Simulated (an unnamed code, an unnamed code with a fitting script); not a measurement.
# MoS2 (P6_3/mmc): interlayer binding from LDA to RPA

Aim: interlayer binding of MoS2 (P6_3/mmc) by density functionals and by RPA.

Program: the unnamed code. Level of theory: density functionals and EXX+RPA, plane waves. Results are calculated unless marked as measured.

The database entry behind the starting cell differs from later determinations by our own check (about 0.3 % long), so it need not match the best structure at ambient conditions.

## 1. Set-up

Symmetry: P6_3/mmc, No. 194, hexagonal system. The conventional cell has a = 3.169 Å, b = 3.169 Å, c = 12.324 Å, α = 90.00°, β = 90.00°, γ = 120.00°. Mo has 6 S at 2.41 Å nearest. Nearest to S lie 3 Mo at 2.41 Å. Farther neighbours and most contacts between anions are not listed.

As a file:

```cif
data_structure
_symmetry_space_group_name_H-M 'P6_3/mmc'
_symmetry_Int_Tables_number 194
_cell_length_a 3.1690
_cell_length_b 3.1690
_cell_length_c 12.3240
_cell_angle_alpha 90.000
_cell_angle_beta 90.000
_cell_angle_gamma 120.000
_cell_volume 107.18
loop_
_atom_site_label
_atom_site_type_symbol
_atom_site_symmetry_multiplicity
_atom_site_Wyckoff_symbol
_atom_site_fract_x
_atom_site_fract_y
_atom_site_fract_z
_atom_site_occupancy
Mo1 Mo 2 c 0.33333 0.66667 0.25000 1
S1 S 4 f 0.33333 0.66667 0.62300 1
```

The cell and positions come from the Crystallography Open Database and are kept as given unless a step says otherwise. The program's search for lower electronic states was switched off, so nothing shows that the state found is the lowest.

## 2. Energy LDA

This step: DFT, LDA, plane waves, PAW.

input.yaml reads:

```yaml
crystal:
  lattice:
    - [3.169, 0.0, 0.0]
    - [-1.5845, 2.7444345046, 0.0]
    - [0.0, 0.0, 12.324]
  atoms:
    - { symbol: Mo, position: [0.3333333333, 0.6666666667, 0.25] }
    - { symbol: Mo, position: [0.6666666667, 0.3333333333, 0.75] }
    - { symbol: S, position: [0.3333333333, 0.6666666667, 0.623] }
    - { symbol: S, position: [0.6666666667, 0.3333333333, 0.123] }
    - { symbol: S, position: [0.3333333333, 0.6666666667, 0.877] }
    - { symbol: S, position: [0.6666666667, 0.3333333333, 0.377] }
kpoints:
  mp_grid: { grid: [12, 12, 2] }
hamiltonian:
  xc: lda
  pseudopotentials: { kind: paw, source: dft }
scf:
  occupations: { method: fixed }
  n_extra_bands: 6
  lower_state_search: "off"
  convergence: { dr2_threshold: 1.0e-09 }
output:
  eigenvalues: true
```

On the command line:

```console
> dft run input.yaml --threads 20 --pin off --max-ram 73728MiB --backend cpu --events-out ev --progress --plain --runs-dir out
```

Numbers of over 12 decimals in the logs are rounded to 6 here.

What it wrote:

```text
scf.n_extra_bands = 6 over 26 filled bands (N_el = 52.0): the run solves 32 bands
Engine: dft, aarch64-unknown-linux-gnu
Pseudopotentials: kind: paw
Pseudopotential: Mo, paw, valence charge 14, recommended cutoff 500 eV (normal), Mo.paw
Pseudopotential: S, paw, valence charge 6, recommended cutoff 510 eV (normal), S.paw
Functional definition: SPW92
  exchange = slater_x
  correlation = pw_c
Crystal: 6 atoms, lattice volume = 107.183 Å³
Basis set: ecut = 510 eV, 2787 PW (Γ)
Bands: 32, of which v1, the nominal top of the filled ones, is band 26 counted from 1 (25 counted from 0)
Symmetry: 24 space group operations
Space group: P63/mmc (ITA 194), of the structure as read, at distance tolerance 4.8e-5 Å
k-points: 38 of 288
Non-local potential: Mo, projectors of the file, l = 0: 3, l = 1: 3, l = 2: 2, l = 3: 2
Non-local potential: S, projectors of the file, l = 0: 2, l = 1: 2, l = 2: 2
PAW form: soft (Blöchl's): semilocal exchange-correlation on the pseudo side does not see the compensation charge
PAW frozen core: Mo, regenerated for the run's functional, and the local potential with it (the file was generated under x = pbe(κ = 0.804, μ = 0.219515), c = pbe(β = 0.066725))
PAW frozen core: S, regenerated for the run's functional, and the local potential with it (the file was generated under x = pbe(κ = 0.804, μ = 0.219515), c = pbe(β = 0.066725))
PAW one-centre angular grid: Mo, 590 points (default); XC on 64 Gauss nodes
PAW one-centre angular grid: S, 110 points (default); XC on 64 Gauss nodes
Initial density: superposition of atomic densities (chi_scale 0.1, normalization cell, long waves kept (reshape's long-wave potential 0.07 eV rms))
Initial wavefunctions: pseudopotential atomic-orbital guess
Functional: x = slater, c = lda
SCF iter   1: F=—  HF=-13172.802515 eV  |F-HF|=—  |Δ(HF+E_count)|=         —  Δρ=6.11e-2  dr2=4.71e0  ethr=3.10e-3  ⟨swp⟩=5.7  Hψ=5203  notcnv=0  defer=129
preconditioner: auto → Resta (q_TF=auto, 2.418 Å⁻¹)  ε∞=8.1  [insulator: Δε(μ)=0.720 eV  Ē_g=8.103 eV  n_scr=26 (ndim 8)  ℏωp=21.5 eV  f_vac=0.002  ε∞_Penn≈8.1]
SCF iter   2: F=—  HF=-13171.585099 eV  |F-HF|=—  |Δ(HF+E_count)|=    1.22e0  Δρ=2.69e-2  dr2=1.82e0  ethr=3.10e-3  ⟨swp⟩=3.8  Hψ=2618  notcnv=0  defer=116
SCF iter   3: F=—  HF=-13171.255989 eV  |F-HF|=—  |Δ(HF+E_count)|=   3.29e-1  Δρ=1.52e-2  dr2=3.19e-1  ethr=3.10e-3  ⟨swp⟩=2.1  Hψ=1607  notcnv=0  defer=118
SCF iter   4: F=—  HF=-13171.158280 eV  |F-HF|=—  |Δ(HF+E_count)|=   9.77e-2  Δρ=2.77e-3  dr2=1.35e-2  ethr=6.14e-4  ⟨swp⟩=2.1  Hψ=2107  notcnv=0  defer=139
SCF iter   5: F=—  HF=-13171.156224 eV  |F-HF|=—  |Δ(HF+E_count)|=   2.06e-3  Δρ=6.24e-4  dr2=6.16e-4  ethr=2.61e-5  ⟨swp⟩=2.2  Hψ=1797  notcnv=0  defer=150
SCF iter   6: F=—  HF=-13171.156241 eV  |F-HF|=—  |Δ(HF+E_count)|=   1.75e-5  Δρ=2.53e-4  dr2=9.27e-5  ethr=1.18e-6  ⟨swp⟩=2.3  Hψ=2076  notcnv=0  defer=150
SCF iter   7: F=—  HF=-13171.156232 eV  |F-HF|=—  |Δ(HF+E_count)|=   9.23e-6  Δρ=2.99e-5  dr2=1.37e-6  ethr=1.78e-7  ⟨swp⟩=2.1  Hψ=1678  notcnv=0  defer=129
SCF iter   8: F=—  HF=-13171.156227 eV  |F-HF|=—  |Δ(HF+E_count)|=   5.05e-6  Δρ=7.37e-6  dr2=5.82e-8  ethr=2.64e-9  ⟨swp⟩=2.2  Hψ=1774  notcnv=0  defer=72
SCF iter   9: F=—  HF=-13171.156227 eV  |F-HF|=—  |Δ(HF+E_count)|=   2.33e-8  Δρ=1.11e-6  dr2=1.27e-9  ethr=1.12e-10  ⟨swp⟩=2.1  Hψ=1794  notcnv=0  defer=72
SCF iter  10: F=-13171.156227 eV  HF=-13171.156227 eV  |F-HF|=6.18e-11  |Δ(HF+E_count)|=  2.71e-10  Δρ=2.70e-7  dr2=1.13e-10  ethr=1.92e-12  ⟨swp⟩=10.2  Hψ=4939  notcnv=0
SCF 1 converged in 10 iterations: F = -13171.156227 eV  dr2 = 1.13e-10
[...]
SCF converged after 10 iterations
Free energy (F): -13171.156227 eV
Harris-Foulkes:  -13171.156227 eV  (|F-HF|=6.18e-11)
Internal energy: -13171.156227 eV  (E = F + TS)
E sigma→0 (E₀):  -13171.156227 eV
Fermi energy:    10.706676 eV
--- Per-component energies (eV) ---
  E_band       = -320.749533
  E_kinetic    = 1532.177487
  E_local      = -4440.120836  (includes V_loc(G=0)·N_el)
  E_nonlocal   = 692.804773
  E_hartree    = 1502.663047
  E_xc         = -1006.147099
  E_vxc        = -926.537560  (∫ρ·V_xc dr)
  E_paw        = -8192.879850  (= ΣΔE_a)
  E_vpaw       = -184.400438  (= ΣTr[D̂ρ^β])
  E_aug_tail   = 0.000614  (compensation charges beyond the density's cutoff)
  E_ewald      = -3261.216446
  E_core_change = 1.562084  (= ΣΔE_core)
  E_smearing   = -0.000000  (= −TS)
  E_closure    = 0.000000  (closes the sum)
  Σ components = -13171.156227   (vs F -13171.156227, Δ=0.00e0)
--- Band table (eV; the first three rows and the last of 38) ---
  k-point 0: bands = [... 22 lower, 8.5642, 9.5024, 9.5437, 10.7067, 12.7839, 12.7839, 12.8114, 12.8114, ... 2 higher]
  k-point 1: bands = [... 22 lower, 8.5408, 8.5408, 10.4373, 10.4373, 12.7892, 12.7892, 12.7892, 12.7892, ... 2 higher]
  k-point 2: bands = [... 22 lower, 8.6446, 9.5165, 9.6897, 10.5002, 12.6553, 12.6961, 12.7720, 12.8322, ... 2 higher]
  k-point 37: bands = [... 22 lower, 7.8504, 7.8504, 9.9759, 9.9759, 11.7244, 11.7244, 12.9281, 12.9281, ... 2 higher]
```

Wall time 0.84 s (20 threads of Arm Neoverse V2, shared host); peak memory 0.91 GiB; 13 s of CPU time.

Total energy -13171.1562 eV.

## 3. Energy PBE

This step: DFT, PBE, plane waves, PAW.

input.yaml, as its differences from that of step 2:

```diff
@@ -15,3 +15,3 @@
 hamiltonian:
-  xc: lda
+  xc: pbe
   pseudopotentials: { kind: paw, source: dft }
```

What it wrote:

```text
[...]
Crystal: 6 atoms, lattice volume = 107.183 Å³
Basis set: ecut = 510 eV, 2787 PW (Γ)
Bands: 32, of which v1, the nominal top of the filled ones, is band 26 counted from 1 (25 counted from 0)
Symmetry: 24 space group operations
[...]
k-points: 38 of 288
[...]
--- Band table (eV; the first three rows and the last of 38) ---
  k-point 0: bands = [... 22 lower, 8.8019, 9.7471, 9.7860, 10.9327, 13.0293, 13.0293, 13.0573, 13.0573, ... 2 higher]
  k-point 1: bands = [... 22 lower, 8.7785, 8.7785, 10.6662, 10.6662, 13.0347, 13.0347, 13.0347, 13.0347, ... 2 higher]
  k-point 2: bands = [... 22 lower, 8.8832, 9.7954, 9.8885, 10.7283, 12.9128, 12.9537, 13.0184, 13.0679, ... 2 higher]
  k-point 37: bands = [... 22 lower, 8.0606, 8.0606, 10.2355, 10.2355, 11.9817, 11.9817, 13.2347, 13.2347, ... 2 higher]
[key lines of the parts left out:]
SCF converged after 10 iterations
Free energy (F): -13527.058095 eV
Fermi energy:    10.932692 eV
```

Run time: 0.86 s. Hardware: 20 threads; peak memory 0.92 GiB.

Total energy -13527.0581 eV.

## 4. Energy PBEsol

This step: DFT, PBEsol, plane waves, PAW.

input.yaml, as its differences from that of step 3:

```diff
@@ -15,3 +15,3 @@
 hamiltonian:
-  xc: pbe
+  xc: pbesol
   pseudopotentials: { kind: paw, source: dft }
```

What it wrote:

```text
[...]
Crystal: 6 atoms, lattice volume = 107.183 Å³
Basis set: ecut = 510 eV, 2787 PW (Γ)
Bands: 32, of which v1, the nominal top of the filled ones, is band 26 counted from 1 (25 counted from 0)
Symmetry: 24 space group operations
[...]
k-points: 38 of 288
[...]
--- Band table (eV; the first three rows and the last of 38) ---
  k-point 0: bands = [... 22 lower, 8.7137, 9.6649, 9.6772, 10.8510, 12.9421, 12.9421, 12.9696, 12.9696, ... 2 higher]
  k-point 1: bands = [... 22 lower, 8.6903, 8.6903, 10.5820, 10.5820, 12.9476, 12.9476, 12.9476, 12.9476, ... 2 higher]
  k-point 2: bands = [... 22 lower, 8.7929, 9.6772, 9.8223, 10.6446, 12.8157, 12.8570, 12.9361, 12.9928, ... 2 higher]
  k-point 37: bands = [... 22 lower, 7.9846, 7.9846, 10.1349, 10.1349, 11.8848, 11.8848, 13.1034, 13.1034, ... 2 higher]
[key lines of the parts left out:]
SCF converged after 10 iterations
Free energy (F): -13341.789037 eV
Fermi energy:    10.850990 eV
```

Run time: 0.85 s. Hardware: 20 threads; peak memory 0.92 GiB.

Total energy -13341.7890 eV.

## 5. Energy PBE-D3(BJ)

This step: DFT, PBE with D3(BJ) dispersion, plane waves, PAW.

input.yaml, as its differences from that of step 4:

```diff
@@ -15,4 +15,5 @@
 hamiltonian:
-  xc: pbesol
+  xc: pbe
   pseudopotentials: { kind: paw, source: dft }
+  dispersion: d3bj
 scf:
```

What it wrote:

```text
[...]
Crystal: 6 atoms, lattice volume = 107.183 Å³
Basis set: ecut = 510 eV, 2787 PW (Γ)
Bands: 32, of which v1, the nominal top of the filled ones, is band 26 counted from 1 (25 counted from 0)
Symmetry: 24 space group operations
[...]
k-points: 38 of 288
[...]
--- Band table (eV; the first three rows and the last of 38) ---
  k-point 0: bands = [... 22 lower, 8.8019, 9.7471, 9.7860, 10.9327, 13.0293, 13.0293, 13.0573, 13.0573, ... 2 higher]
  k-point 1: bands = [... 22 lower, 8.7785, 8.7785, 10.6662, 10.6662, 13.0347, 13.0347, 13.0347, 13.0347, ... 2 higher]
  k-point 2: bands = [... 22 lower, 8.8832, 9.7954, 9.8885, 10.7283, 12.9128, 12.9537, 13.0184, 13.0679, ... 2 higher]
  k-point 37: bands = [... 22 lower, 8.0606, 8.0606, 10.2355, 10.2355, 11.9817, 11.9817, 13.2347, 13.2347, ... 2 higher]
[key lines of the parts left out:]
SCF converged after 10 iterations
Free energy (F): -13529.599269 eV
Fermi energy:    10.932692 eV
```

It took 0.86 s on 20 threads; peak memory 0.93 GiB; 14 s of CPU time.

Total energy -13529.5993 eV.

## 6. Energy PBEsol-D3(BJ)

This step: DFT, PBEsol with D3(BJ) dispersion, plane waves, PAW.

input.yaml, as its differences from that of step 5:

```diff
@@ -15,3 +15,3 @@
 hamiltonian:
-  xc: pbe
+  xc: pbesol
   pseudopotentials: { kind: paw, source: dft }
```

What it wrote:

```text
[...]
Crystal: 6 atoms, lattice volume = 107.183 Å³
Basis set: ecut = 510 eV, 2787 PW (Γ)
Bands: 32, of which v1, the nominal top of the filled ones, is band 26 counted from 1 (25 counted from 0)
Symmetry: 24 space group operations
[...]
k-points: 38 of 288
[...]
--- Band table (eV; the first three rows and the last of 38) ---
  k-point 0: bands = [... 22 lower, 8.7137, 9.6649, 9.6772, 10.8510, 12.9421, 12.9421, 12.9696, 12.9696, ... 2 higher]
  k-point 1: bands = [... 22 lower, 8.6903, 8.6903, 10.5820, 10.5820, 12.9476, 12.9476, 12.9476, 12.9476, ... 2 higher]
  k-point 2: bands = [... 22 lower, 8.7929, 9.6772, 9.8223, 10.6446, 12.8157, 12.8570, 12.9361, 12.9928, ... 2 higher]
  k-point 37: bands = [... 22 lower, 7.9846, 7.9846, 10.1349, 10.1349, 11.8848, 11.8848, 13.1034, 13.1034, ... 2 higher]
[key lines of the parts left out:]
SCF converged after 10 iterations
Free energy (F): -13343.983867 eV
Fermi energy:    10.850990 eV
```

Run time: 0.85 s. Hardware: 20 threads; peak memory 0.92 GiB.

Total energy -13343.9839 eV.

## 7. Energy HSE06

The screened hybrid is the usual rung above semilocal functionals: a quarter of exact exchange, cut off beyond a few ångström.

This step: DFT, HSE06, plane waves, PAW.

input.yaml, as its differences from that of step 6:

```diff
@@ -13,7 +13,6 @@
 kpoints:
-  mp_grid: { grid: [12, 12, 2] }
+  mp_grid: { grid: [5, 5, 2] }
 hamiltonian:
-  xc: pbesol
+  xc: hse06
   pseudopotentials: { kind: paw, source: dft }
-  dispersion: d3bj
 scf:
```

What it wrote:

```text
[...]
davidson cushion auto → on  (no smearing: the cushion is to keep the highest requested band from converging to the state above it; pin scf.eigensolver.cushion to override)
Crystal: 6 atoms, lattice volume = 107.183 Å³
Basis set: ecut = 510 eV, 2787 PW (Γ)
Bands: 32, of which v1, the nominal top of the filled ones, is band 26 counted from 1 (25 counted from 0)
Symmetry: 24 space group operations
[...]
k-points: 10 of 50
[...]
Fermi energy:    10.555665 eV
[...]
--- Band table (eV; the first three rows and the last of 10) ---
  k-point 0: bands = [... 22 lower, 8.2264, 9.1401, 9.3064, 10.5557, 13.3747, 13.3747, 13.4059, 13.4059, ... 2 higher]
  k-point 1: bands = [... 22 lower, 8.1994, 8.1994, 10.2472, 10.2472, 13.3788, 13.3788, 13.3788, 13.3788, ... 2 higher]
  k-point 2: bands = [... 22 lower, 8.1396, 9.0004, 9.1490, 9.4101, 12.4851, 12.9276, 13.1753, 13.1931, ... 2 higher]
  k-point 9: bands = [... 22 lower, 7.5324, 7.5324, 9.5711, 9.5711, 12.4900, 12.4900, 13.7010, 13.7010, ... 2 higher]
[key lines of the parts left out:]
Free energy (F): -13532.999648 eV
```

It took 4.5 s on 20 threads; peak memory 2.3 GiB.

Total energy -13532.9996 eV.

## 8. Energy HSE06-D3(BJ)

This step: DFT, HSE06 with D3(BJ) dispersion, plane waves, PAW.

input.yaml, as its differences from that of step 7:

```diff
@@ -17,2 +17,3 @@
   pseudopotentials: { kind: paw, source: dft }
+  dispersion: d3bj
 scf:
```

What it wrote:

```text
[...]
Crystal: 6 atoms, lattice volume = 107.183 Å³
Basis set: ecut = 510 eV, 2787 PW (Γ)
Bands: 32, of which v1, the nominal top of the filled ones, is band 26 counted from 1 (25 counted from 0)
Symmetry: 24 space group operations
[...]
k-points: 10 of 50
[...]
SCF iter   1: F=—  HF=-13531.282858 eV  |F-HF|=—  |Δ(HF+E_count)|=         —  Δρ=6.06e-2  dr2=4.62e0  ethr=1.00e-1  ⟨swp⟩=4.0  Hψ=969  notcnv=0
[...]
Fermi energy:    10.555665 eV
[...]
--- Band table (eV; the first three rows and the last of 10) ---
  k-point 0: bands = [... 22 lower, 8.2264, 9.1401, 9.3064, 10.5557, 13.3747, 13.3747, 13.4059, 13.4059, ... 2 higher]
  k-point 1: bands = [... 22 lower, 8.1994, 8.1994, 10.2472, 10.2472, 13.3788, 13.3788, 13.3788, 13.3788, ... 2 higher]
  k-point 2: bands = [... 22 lower, 8.1396, 9.0004, 9.1490, 9.4101, 12.4851, 12.9276, 13.1753, 13.1931, ... 2 higher]
  k-point 9: bands = [... 22 lower, 7.5324, 7.5324, 9.5711, 9.5711, 12.4900, 12.4900, 13.7010, 13.7010, ... 2 higher]
[key lines of the parts left out:]
Free energy (F): -13535.953813 eV
```

Run time: 4.4 s. Hardware: 20 threads; peak memory 2.3 GiB.

Total energy -13535.9538 eV.

(Part 1 of 2 ends here.)

[Paths, hosts, dates, memory and timing lines, banners, echoed tables and standing remarks are left out of the program output.]

[Logs are printed without paths, hosts, clocks, repeated set-up lines and the standing remarks that a program may print on its own settings, such as how far it seeks lower states.]

[Runs of the session that timed out or met a known fault of the program may be left out.]

[Hosts, paths, dates, database ids (printed as entryN), source tags and the programs' standing remarks are cut or masked in the printed files.]
